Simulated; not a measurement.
# Angle-resolved view of monolayer Ti5S8

Wanted: the bands by layer, the work function or ionisation potential, and valence spectra of monolayer Ti5S8.

Main program and level: unnamed code; DFT, LDA, plane-wave PAW, default files, scalar-relativistic.

## (1) Starting point

The structure is monoclinic, space group Cm (No. 8). Conventional cell: a = 24.093 Å, b = 3.420 Å, c = 5.949 Å, α = 90.00°, β = 103.40°, γ = 90.00°. Ti has 6 S at 2.41 to 2.49 Å nearest. Nearest to Ti lie 6 S at 2.42 to 2.50 Å. Nearest to Ti lie 6 S at 2.40 to 2.56 Å. Nearest to Ti lie 6 S at 2.42 to 2.52 Å. Ti has 6 S at 2.36 to 2.55 Å nearest. Nearest to S lie 5 Ti at 2.52 to 2.56 Å. Farther neighbours and most contacts between anions are not listed.

## (2) The crystal that the slab is cut from

The crystal itself, as given and without relaxation, is the reference for what the surface changes.

File input.yaml:

```yaml
crystal:
  lattice:
    - [12.046685, -1.709903, 0.0]
    - [12.046685, 1.709903, 0.0]
    - [-1.378816, 0.0, 5.786911]
  atoms:
    - { symbol: Ti, position: [0.877307, 0.877307, 0.549829] }
    - { symbol: Ti, position: [0.374876, 0.374876, 0.044152] }
    - { symbol: Ti, position: [0.124973, 0.124973, 0.446984] }
    - { symbol: Ti, position: [0.6249, 0.6249, 0.965687] }
    - { symbol: Ti, position: [0.757794, 0.757794, 0.088399] }
    - { symbol: S, position: [0.190294, 0.190294, 0.85252] }
    - { symbol: S, position: [0.688848, 0.688848, 0.348866] }
    - { symbol: S, position: [0.935051, 0.935051, 0.264736] }
    - { symbol: S, position: [0.437088, 0.437088, 0.76827] }
    - { symbol: S, position: [0.567267, 0.567267, 0.568551] }
    - { symbol: S, position: [0.063662, 0.063662, 0.065562] }
    - { symbol: S, position: [0.812649, 0.812649, 0.80636] }
    - { symbol: S, position: [0.3122, 0.3122, 0.325433] }
kpoints:
  mp_grid: { grid: [12, 12, 8] }
scf:
  occupations: { method: fermi_dirac, width: 0.05 }
  n_extra_bands: 13
hamiltonian:
  xc: lda
  pseudopotentials: { kind: paw }
output:
  forces: true
  stress: true
  efg: { contact_densities: true }
  dos:
    projected: true
    de: 0.05
    e_range: [-30, 12]
    nscf_kmesh: { grid: [16, 16, 10] }
```

Run with:

```bash
$ dft run input.yaml --threads 2 --pin off --max-ram 6144MiB --backend cpu --events-out ev --progress --plain --runs-dir out
```

Numbers of over 12 decimals in the logs are rounded to 6 here.

The log of the run:

```text
basis.fft_grid_basis auto: the FFT boxes are laid along the combinations [[1, -1, 0], [0, 1, 0], [0, 0, 1]] of the cell's own vectors, 3.420, 12.167 and 5.949 Å long. The dense box has 24×90×40 points. Along the cell's own vectors, as sized, it would have 90×90×40, 3.75 times as many. Of the 2 symmetry operations that the crystal satisfies within crystal.symmetry.tolerance (time reversal apart; of a slab, those that  [...]
scf.n_extra_bands = 13 over 54 filled bands (N_el = 108.0): the run solves 67 bands
Engine: dft, aarch64-unknown-linux-gnu
Pseudopotentials: kind: paw
Pseudopotential: Ti, paw, valence charge 12, recommended cutoff 420 eV (normal), Ti.paw
Pseudopotential: S, paw, valence charge 6, recommended cutoff 420 eV (normal), S.paw
Functional definition: SPW92
  exchange = slater_x
  correlation = pw_c
Crystal: 13 atoms, lattice volume = 238.405 Å³
Basis set: ecut = 420 eV, 4669 PW (Γ), FFT grids on a1−a2, a2, a3
Bands: 67, of which v1, the nominal top of the filled ones, is band 54 counted from 1 (53 counted from 0)
Symmetry: 2 space group operations
Space group: Cm (ITA 8), of the structure as read, at distance tolerance 6.2e-5 Å
k-points: 320 of 1152 (time reversal used)
Non-local potential: Ti, projectors of the file, l = 0: 3, l = 1: 2, l = 2: 3, l = 3: 1
Non-local potential: S, projectors of the file, l = 0: 2, l = 1: 2, l = 2: 2
PAW form: soft (Blöchl's): semilocal exchange-correlation on the pseudo side does not see the compensation charge
PAW frozen core: Ti, regenerated for the run's functional, and the local potential with it (the file was generated under x = pbe(κ = 0.804, μ = 0.219515), c = pbe(β = 0.066725))
PAW frozen core: S, regenerated for the run's functional, and the local potential with it (the file was generated under x = pbe(κ = 0.804, μ = 0.219515), c = pbe(β = 0.066725))
PAW one-centre angular grid: Ti, 590 points (default); XC on 64 Gauss nodes
PAW one-centre angular grid: S, 110 points (default); XC on 64 Gauss nodes
Initial density: superposition of atomic densities (neutral atoms: chi_scale 0, normalization atom), corrected by the library's trained network
Initial wavefunctions: pseudopotential atomic-orbital guess
Functional: x = slater, c = lda
SCF iter   1: F=—  HF=-19226.860357 eV  |F-HF|=—  |Δ(HF+E_count)|=         —  Δρ=8.53e-3  dr2=3.29e-1  ethr=1.77e-3  ⟨swp⟩=5.7  Hψ=83967  notcnv=0
preconditioner: auto → LDOS  [metal: Δε(μ)=0.001 eV  Ē_g=6.581 eV  σ=0.050 eV  W_gap=0.01  n_scr=66 (ndim 8)  ℏωp=19.8 eV  f_vac=0.016  D(μ)=8.88/eV (n_scr^D=66)  β→1.0]
SCF iter   2: F=—  HF=-19226.821958 eV  |F-HF|=—  |Δ(HF+E_count)|=   3.84e-2  Δρ=3.57e-3  dr2=3.72e-2  ethr=3.04e-4  ⟨swp⟩=2.0  Hψ=37375  notcnv=0
SCF iter   3: F=—  HF=-19226.814022 eV  |F-HF|=—  |Δ(HF+E_count)|=   7.94e-3  Δρ=1.28e-3  dr2=7.23e-3  ethr=3.45e-5  ⟨swp⟩=2.0  Hψ=35109  notcnv=0
SCF iter   4: F=—  HF=-19226.812656 eV  |F-HF|=—  |Δ(HF+E_count)|=   1.37e-3  Δρ=3.14e-4  dr2=4.84e-4  ethr=6.69e-6  ⟨swp⟩=2.0  Hψ=28901  notcnv=0
SCF iter   5: F=—  HF=-19226.812588 eV  |F-HF|=—  |Δ(HF+E_count)|=   6.81e-5  Δρ=8.77e-5  dr2=3.99e-5  ethr=4.48e-7  ⟨swp⟩=2.0  Hψ=29271  notcnv=0
SCF iter   6: F=—  HF=-19226.812704 eV  |F-HF|=—  |Δ(HF+E_count)|=   1.16e-4  Δρ=2.70e-5  dr2=3.29e-6  ethr=3.70e-8  ⟨swp⟩=2.0  Hψ=29681  notcnv=0
SCF iter   7: F=—  HF=-19226.812703 eV  |F-HF|=—  |Δ(HF+E_count)|=   4.03e-7  Δρ=7.98e-6  dr2=2.94e-7  ethr=3.05e-9  ⟨swp⟩=2.0  Hψ=29828  notcnv=0
SCF iter   8: F=-19226.812703 eV  HF=-19226.812703 eV  |F-HF|=1.98e-8  |Δ(HF+E_count)|=   1.57e-8  Δρ=2.36e-6  dr2=2.38e-8  ethr=9.26e-11  ⟨swp⟩=4.8  Hψ=70649  notcnv=0
the search or the solves at the SCF's close seem to have found levels that the self-consistency loop had missed (the run counts 1). By its estimate they hold under 1e-12 electrons; where the run keeps them, the occupations were computed again with them
SCF 1 converged in 8 iterations: F = -19226.812703 eV  dr2 = 2.38e-8
[...]
NSCF: frozen V_eff on 690 k-points
```

The job ended after 7.9 min (2 threads of Arm Neoverse V1, shared host; peak memory 4.3 GiB).

The run was cut off at the time limit after its SCF cycle had converged; no result of it is taken.

## (3) Relaxing the atoms

System of this step: Ti5S8. The cell holds 13 atoms: 8 S and 5 Ti. Cell: a = 3.420 Å, b = 5.949 Å, c = 23.752 Å, α = 90.0°, β = 90.0°, γ = 90.0°. It derives from Ti5S8. How the cell was made: sheets cut from a layered crystal; 1 sheet. Regions: L1, 2 atoms (2 S); L2, 2 atoms (2 Ti); L3, 2 atoms (2 S); mid, 1 atom (1 Ti); rest, 6 atoms (4 S and 2 Ti). Vacuum lies along c.

The cut or typed positions aren't at rest, and spectra shift with geometry, so the relaxation comes first. A dipole correction cancels the field between unlike faces. A dispersion term is on. Its parameters are those fitted for PBE, a rough choice beside LDA, which binds strongly by itself.

File input.yaml:

```yaml
crystal:
  lattice:
    - [3.419806, 0.0, 0.0]
    - [0.0, 5.94890515, 0.0]
    - [0.0, 0.0, 23.7520917417]
  atoms:
    - { symbol: S, position: [0.0, 0.055491534, 0.684238336] }
    - { symbol: S, position: [0.5, 0.55588657, 0.680681117] }
    - { symbol: Ti, position: [0.5, 0.212851036, 0.623811975] }
    - { symbol: Ti, position: [0.0, 0.731622561, 0.623739942] }
    - { symbol: S, position: [0.5, 0.889700432, 0.560711531] }
    - { symbol: S, position: [0.0, 0.387403802, 0.559284696] }
    - { symbol: Ti, position: [0.5, 0.214887483, 0.49267933] }
    - { symbol: S, position: [0.0, 0.028924743, 0.438994418] }
    - { symbol: S, position: [0.5, 0.548419222, 0.438551369] }
    - { symbol: Ti, position: [0.0, 0.369040105, 0.377149116] }
    - { symbol: Ti, position: [0.5, 0.8656451, 0.374750336] }
    - { symbol: S, position: [0.5, 0.204942762, 0.317771665] }
    - { symbol: S, position: [0.0, 0.703320907, 0.315761664] }
kpoints:
  mp_grid: { grid: [10, 6, 1] }
scf:
  occupations: { method: fermi_dirac, width: 0.05 }
  n_extra_bands: 11
hamiltonian:
  xc: lda
  pseudopotentials: { kind: paw }
  dispersion: d3bj
output:
  forces: true
  write_potential: true
  volumetric_format: []
efield:
  axis: 3
  dipole_correction: true
relax:
  f_tol: 0.03
  max_steps: 45
  cell: { fix: [c, alpha, beta] }
```

The log of the run:

```text
Warning: the engine holds no damping parameters fitted to this dispersion correction and functional, so the run takes those fitted to pbe (hamiltonian.dispersion, under Limitations)
[...]
Crystal: 13 atoms, lattice volume = 483.215 Å³
Basis set: ecut = 420 eV, 9455 PW (Γ)
Bands: 65, of which v1, the nominal top of the filled ones, is band 54 counted from 1 (53 counted from 0)
Symmetry: 2 space group operations
[...]
k-points: 24 of 60 (time reversal used)
[...]
SCF iter   1: F=—  HF=-19231.333328 eV  |F-HF|=—  |Δ(HF+E_count)|=         —  Δρ=6.14e-3  dr2=4.30e-1  ethr=1.77e-3  p=0.001 e·Å  D=4.77e-4 V/Å  ΔV_dip=-0.01 eV  dr2_dipole=6.39e-2  V_vac-E_F(+/−)=5.93/5.94 eV  ⟨swp⟩=6.5  Hψ=6450  notcnv=0
efield: sawtooth ramp at fractional position 0.9500 (placed from the atoms, in the widest stretch of the axis that holds none; the zero of the levels goes with the place), width 0.1000; the density the first Hamiltonian is built on has a dipole p = 0.001 e·Å; the dipole correction subtracts the counter field D = 4.77e-4 V/Å, which shifts the + side's vacuum level by -0.01 eV against the − side's; the planar-averaged density in the ramp window peaks in size at 7.4e-5 e/Å³
[...]
SCF iter   2: F=—  HF=-19231.295575 eV  |F-HF|=—  |Δ(HF+E_count)|=   3.78e-2  Δρ=2.70e-3  dr2=4.89e-2  ethr=3.99e-4  p=0.002 e·Å  D=8.54e-4 V/Å  ΔV_dip=-0.02 eV  dr2_dipole=5.65e-4  V_vac-E_F(+/−)=5.82/5.84 eV  ⟨swp⟩=2.0  Hψ=2677  notcnv=0
[...]
SCF iter   8: F=-19231.285262 eV  HF=-19231.285262 eV  |F-HF|=1.94e-8  |Δ(HF+E_count)|=   1.95e-7  Δρ=1.80e-6  dr2=3.57e-8  ethr=9.26e-11  p=0.007 e·Å  D=2.77e-3 V/Å  ΔV_dip=-0.07 eV  dr2_dipole=5.62e-9  V_vac-E_F(+/−)=5.78/5.85 eV  ⟨swp⟩=11.1  Hψ=12322  notcnv=0
SCF 1 converged in 8 iterations: F = -19231.285262 eV  dr2 = 3.57e-8
[...]
relax step   1: F+E_penalty+E_count = -19231.28526243 eV  Δ(F+E_penalty+E_count) = +0.000e0 eV  max|allowed force component| = 7.842e-1 eV/Å  Δτ_max = 0.0000 Å  P = -4.965 GPa  Ω = 483.215 Å³  fix = [c, alpha, beta]  reactions: c -4.428 GPa; alpha -0.045 GPa/rad  (8 SCF iters, dr2 threshold 1.00e-7 eV, accepted)
Crystal: 13 atoms, lattice volume = 441.495 Å³
Basis set: ecut = 420 eV, 8615 PW (Γ)
[...]
iter 1 solved again at ethr=2.39e-3 eV; its pass at ethr=3.10e-3 eV (dr2=2.58e0 eV) is discarded
SCF iter   1: F=—  HF=-19232.363784 eV  |F-HF|=—  |Δ(HF+E_count)|=         —  Δρ=1.25e-2  dr2=2.61e0  ethr=2.39e-3  p=0.007 e·Å  D=2.77e-3 V/Å  ΔV_dip=-0.07 eV  dr2_dipole=2.85e-3  V_vac-E_F(+/−)=6.26/6.33 eV  ⟨swp⟩=1.3  Hψ=9472  notcnv=0
efield: sawtooth ramp at fractional position 0.9500 (handed on by an earlier solve), width 0.1000; the density the first Hamiltonian is built on has a dipole p = 0.007 e·Å; the dipole correction subtracts the counter field D = 2.77e-3 V/Å, which shifts the + side's vacuum level by -0.07 eV against the − side's; the planar-averaged density in the ramp window peaks in size at 2.1e-6 e/Å³
[...]
SCF iter   2: F=—  HF=-19232.170573 eV  |F-HF|=—  |Δ(HF+E_count)|=   1.93e-1  Δρ=6.23e-3  dr2=3.78e-1  ethr=2.39e-3  p=-0.005 e·Å  D=-1.88e-3 V/Å  ΔV_dip=0.04 eV  dr2_dipole=2.82e-3  V_vac-E_F(+/−)=5.67/5.63 eV  ⟨swp⟩=2.9  Hψ=2443  notcnv=0  defer=1
[...]
SCF iter   8: F=-19232.083481 eV  HF=-19232.083481 eV  |F-HF|=6.99e-8  |Δ(HF+E_count)|=   5.15e-7  Δρ=4.92e-6  dr2=1.75e-7  ethr=1.20e-9  p=0.008 e·Å  D=3.33e-3 V/Å  ΔV_dip=-0.08 eV  dr2_dipole=9.17e-9  V_vac-E_F(+/−)=5.74/5.82 eV  ⟨swp⟩=12.3  Hψ=13321  notcnv=0
SCF 2 converged in 8 iterations: F = -19232.083481 eV  dr2 = 1.75e-7
relax step   2: F+E_penalty+E_count = -19232.08348067 eV  Δ(F+E_penalty+E_count) = -7.982e-1 eV  max|allowed force component| = 3.696e-1 eV/Å  Δτ_max = 0.1948 Å  P = +0.044 GPa  Ω = 441.495 Å³  energy of the carried Pulay correction = +3.516e-3 eV  fix = [c, alpha, beta]  reactions: c -0.167 GPa; alpha +0.062 GPa/rad  (8 SCF iters, dr2 threshold 1.30e-6 eV, accepted)
Crystal: 13 atoms, lattice volume = 445.902 Å³
Basis set: ecut = 420 eV, 8715 PW (Γ)
[...]
SCF iter   6: F=-19232.134292 eV  HF=-19232.134292 eV  |F-HF|=1.92e-7  |Δ(HF+E_count)|=   3.64e-6  Δρ=1.13e-5  dr2=8.56e-7  ethr=1.20e-9  p=0.010 e·Å  D=3.96e-3 V/Å  ΔV_dip=-0.09 eV  dr2_dipole=3.45e-8  V_vac-E_F(+/−)=5.71/5.81 eV  ⟨swp⟩=11.2  Hψ=14506  notcnv=0
SCF 3 converged in 6 iterations: F = -19232.134292 eV  dr2 = 8.56e-7
relax step   3: F+E_penalty+E_count = -19232.13429231 eV  Δ(F+E_penalty+E_count) = -5.081e-2 eV  max|allowed force component| = 1.476e-1 eV/Å  Δτ_max = 0.0751 Å  P = -0.042 GPa  Ω = 445.902 Å³  energy of the carried Pulay correction = +3.130e-3 eV  fix = [c, alpha, beta]  reactions: c +0.063 GPa; alpha -0.014 GPa/rad  (6 SCF iters, dr2 threshold 1.30e-6 eV, accepted)
[...]
relax step   4: F+E_penalty+E_count = -19232.13793740 eV  Δ(F+E_penalty+E_count) = -3.645e-3 eV  max|allowed force component| = 8.563e-2 eV/Å  Δτ_max = 0.0072 Å  P = -0.017 GPa  Ω = 444.656 Å³  energy of the carried Pulay correction = +3.238e-3 eV  fix = [c, alpha, beta]  reactions: c -0.027 GPa; alpha +0.002 GPa/rad  (5 SCF iters, dr2 threshold 1.30e-6 eV, accepted)
[...]
relax step   5: F+E_penalty+E_count = -19232.13497067 eV  Δ(F+E_penalty+E_count) = +2.967e-3 eV  max|allowed force component| = 1.687e-1 eV/Å  Δτ_max = 0.0219 Å  P = -0.004 GPa  Ω = 444.842 Å³  energy of the carried Pulay correction = +3.222e-3 eV  fix = [c, alpha, beta]  (6 SCF iters, dr2 threshold 4.58e-7 eV, rejected (line search))
[...]
relax step   6: F+E_penalty+E_count = -19232.13926196 eV  Δ(F+E_penalty+E_count) = -1.325e-3 eV  max|allowed force component| = 2.235e-2 eV/Å  Δτ_max = 0.0104 Å  P = +0.001 GPa  Ω = 444.533 Å³  energy of the carried Pulay correction = +3.249e-3 eV  fix = [c, alpha, beta]  reactions: c -0.008 GPa; alpha +0.004 GPa/rad  (9 SCF iters, accepted)
[...]
SCF iter   7: F=-19232.136985 eV  HF=-19232.136985 eV  |F-HF|=4.00e-11  |Δ(HF+E_count)|=  1.09e-11  Δρ=4.01e-8  dr2=9.25e-12  ethr=1.00e-12  p=0.011 e·Å  D=4.37e-3 V/Å  ΔV_dip=-0.10 eV  dr2_dipole=1.38e-13  V_vac-E_F(+/−)=5.72/5.83 eV  ⟨swp⟩=10.8  Hψ=9576  notcnv=0
SCF 7 converged in 7 iterations: F = -19232.136985 eV  dr2 = 9.25e-12
relax step   7: F+E_penalty+E_count = -19232.13698480 eV  Δ(F+E_penalty+E_count) = +2.277e-3 eV  max|allowed force component| = 2.238e-2 eV/Å  Δτ_max = 0.0000 Å  P = -0.005 GPa  Ω = 444.533 Å³  fix = [c, alpha, beta]  reactions: c -0.012 GPa; alpha +0.004 GPa/rad  stress off target by 1.18e-2 GPa on what of the cell is left free  SCF on the basis re-selected at this cell (its energy is not comparable with the rows above)  (7 SCF iters)
basis re-selected at this cell: Δ(F+E_penalty+E_count) = +2.277e-3 eV, ΔP = -0.005 GPa vs the last step (what re-selecting the basis moved, of the pressure what is left beyond the Pulay correction that the steps carried, after the strain that the cell walked since its last selection, with what the two solves' SCF thresholds leave and, on support functions, any second-order correction that the steps lacked; it is no m [...]
WARN: The output density's exchange-correlation potential varies sharply where the density is thin. Do not read a vacuum level from v_tot or v_xc, or from such a field of the output density. On a cell that repeats whose density bears no net charge and no dipole along the vacuum's axis use v_es (v_loc + v_h of the components); under efield.dipole_correction with no amplitude use v_es + v_field, which holds any externa [...]
SCF converged after 7 iterations
Free energy (F): -19232.136985 eV
[...]
Internal energy: -19232.076671 eV  (E = F + TS)
E sigma→0 (E₀):  -19232.106828 eV
Entropy (-TS):   -0.060314 eV (-4.640 meV/atom)
Fermi energy:    2.008440 eV
Dipole field:    D = 0.004372 V/Å  (p = 0.010740 e·Å, saw-weighted, corrected)
Work function:   Φ+ = 5.7224 eV   Φ− = 5.8262 eV
Levels:          The Fermi level and band energies are counted from a zero that moves with the ramp; work functions are not
[...]
--- Forces (eV/Å), atoms counted from 1 ---
  atom   1  S     -0.00000000     0.00029700    -0.00832970
  atom   2  S     -0.00000000     0.00485866     0.00502285
  atom   3  Ti    -0.00000000     0.00199118     0.02238142
  atom   4  Ti     0.00000000    -0.01386698    -0.01615799
  atom   5  S      0.00000000     0.00751777     0.00495121
  atom   6  S      0.00000000     0.00128891     0.00384669
  atom   7  Ti    -0.00000000    -0.01181511    -0.00922246
  atom   8  S      0.00000000     0.00842838    -0.00142242
  atom   9  S     -0.00000000     0.00812794     0.00455107
  atom  10  Ti     0.00000000    -0.00388058    -0.01716202
  atom  11  Ti    -0.00000000    -0.00959819    -0.00641717
  atom  12  S     -0.00000000     0.00409880     0.01051391
  atom  13  S     -0.00000000     0.00255015     0.00748843
  max |Σ_I F_I| component: 4.38e-5 eV/Å
--- Stress (GPa, compression-positive) ---
       -0.011842       0.000000       0.000000
        0.000000       0.010114      -0.003711
        0.000000      -0.003711      -0.011914
  P = ⅓ Tr σ = -0.0045 GPa (-0.045 kbar)
--- Band table (eV; the first three rows and the last of 24) ---
  k-point 0: bands = [... 50 lower, 1.0579, 1.5652, 1.5968, 1.6389, 2.0929, 2.1157, 2.2564, 2.3981, ... 7 higher]
  k-point 1: bands = [... 50 lower, 0.8764, 1.0187, 1.1929, 1.6378, 2.2154, 2.2796, 2.3055, 2.6053, ... 7 higher]
  k-point 2: bands = [... 50 lower, 0.6187, 0.7053, 1.0446, 1.7873, 2.1178, 2.2218, 2.3505, 2.8280, ... 7 higher]
  k-point 23: bands = [... 50 lower, 0.1526, 0.2926, 1.0220, 1.0361, 1.5873, 1.6258, 3.0994, 3.2280, ... 7 higher]
--- Relaxed structure (6 steps of the walk, 5 accepted, 1 SCFs on fresh bases) ---
  F+E_penalty+E_count = -19232.13698480 eV   max|allowed force component| = 2.238e-2 eV/Å   (the final SCF, on the basis selected at the relaxed cell)
  cell:  # Å, volume = 444.5326 Å³
    - [3.282582, -1.5792554046945332e-17, 0]
    - [-2.7471852526583795e-17, 5.701461, 0]
    - [0, 0, 23.7520917417]
  atoms:
    - { symbol: S, position: [-4.45030450939202e-18, 0.054232, 0.678782] }
    - { symbol: S, position: [0.500000, 0.552578, 0.676693] }
    - { symbol: Ti, position: [0.500000, 0.214026, 0.618851] }
    - { symbol: Ti, position: [-4.797183166969921e-18, 0.726173, 0.618884] }
    - { symbol: S, position: [0.500000, 0.882923, 0.556058] }
    - { symbol: S, position: [-2.009966166522473e-18, 0.391535, 0.555643] }
    - { symbol: Ti, position: [0.500000, 0.213614, 0.492485] }
    - { symbol: S, position: [9.40590314737686e-19, 0.022031, 0.441941] }
    - { symbol: S, position: [0.500000, 0.557930, 0.443319] }
    - { symbol: Ti, position: [5.1704035192933935e-18, 0.370498, 0.383489] }
    - { symbol: Ti, position: [0.500000, 0.870131, 0.378889] }
    - { symbol: S, position: [0.500000, 0.210547, 0.322765] }
    - { symbol: S, position: [3.2486056717008833e-18, 0.701919, 0.320326] }
```

Wall time 5.1 min (2 threads); peak memory 0.93 GiB.

Relaxation path:

| step | energy less that of the first step (eV) | largest force component (eV/Å) | pressure (GPa) | volume (Å³) |
| --- | --- | --- | --- | --- |
| 1 | 0.0000 | 0.7842 | -4.96 | 483.21 |
| 2 | -0.7982 | 0.3696 | 0.04 | 441.49 |
| 3 | -0.8490 | 0.1476 | -0.04 | 445.90 |
| 4 | -0.8527 | 0.0856 | -0.02 | 444.66 |
| 5 | -0.8497 | 0.1687 | 0.00 | 444.84 |
| 6 | -0.8540 | 0.0224 | 0.00 | 444.53 |
| 7* | -0.8517 | 0.0224 | 0.00 | 444.53 |

Relaxation steps marked * repeat the geometry before them on a plane-wave basis chosen anew for their cell, so energy and pressure can jump there. Relaxation step 5 was tried and not accepted.

The run keeps the 2 symmetry operations that it works with, so distortions that break them were not tested.

| cell as run | before | after | change |
| --- | --- | --- | --- |
| a (Å) | 3.420 | 3.283 | -4.0 % |
| b (Å) | 5.949 | 5.701 | -4.2 % |

The atoms that moved most (Å, along periodic axes as changes of fractional coordinates times the final cell, across vacuum about the mean position):

| atom | dx | dy | dz | length |
| --- | --- | --- | --- | --- |
| Ti10 | 0.000 | 0.008 | 0.151 | 0.151 |
| S1 | 0.000 | -0.007 | -0.130 | 0.130 |
| S9 | 0.000 | 0.054 | 0.113 | 0.126 |
| S12 | 0.000 | 0.032 | 0.119 | 0.123 |
| Ti4 | 0.000 | -0.031 | -0.115 | 0.119 |
| Ti3 | 0.000 | 0.007 | -0.118 | 0.118 |
| S5 | 0.000 | -0.039 | -0.111 | 0.117 |
| S13 | 0.000 | -0.008 | 0.108 | 0.109 |

This step gave:

| Property | Result |
| --- | --- |
| free energy | -19232.1370 eV |
| energy at zero smearing | -19232.1068 eV |
| smearing term TS | 0.06031 eV |
| Fermi energy | 2.008 eV |
| symmetry operations | 2 |
| pressure | -0.004547 GPa |
| work function, upper face | 5.722 eV |
| work function, lower face | 5.826 eV |

The relaxation ends with a largest force component of 0.022 eV/Å.

(Part 1 of 3 ends here.)

[Logs are printed without paths, hosts, clocks, repeated set-up lines and the standing remarks that a program may print on its own settings, such as how far it seeks lower states.]

[Hosts, paths, dates, database ids (printed as entryN), source tags and the programs' standing remarks are cut or masked in the printed files.]

[Maps of the electrostatic potential energy from the program leave out the sawtooth potential of an applied field or a dipole correction, so their vacuum need not be flat; work functions include it.]
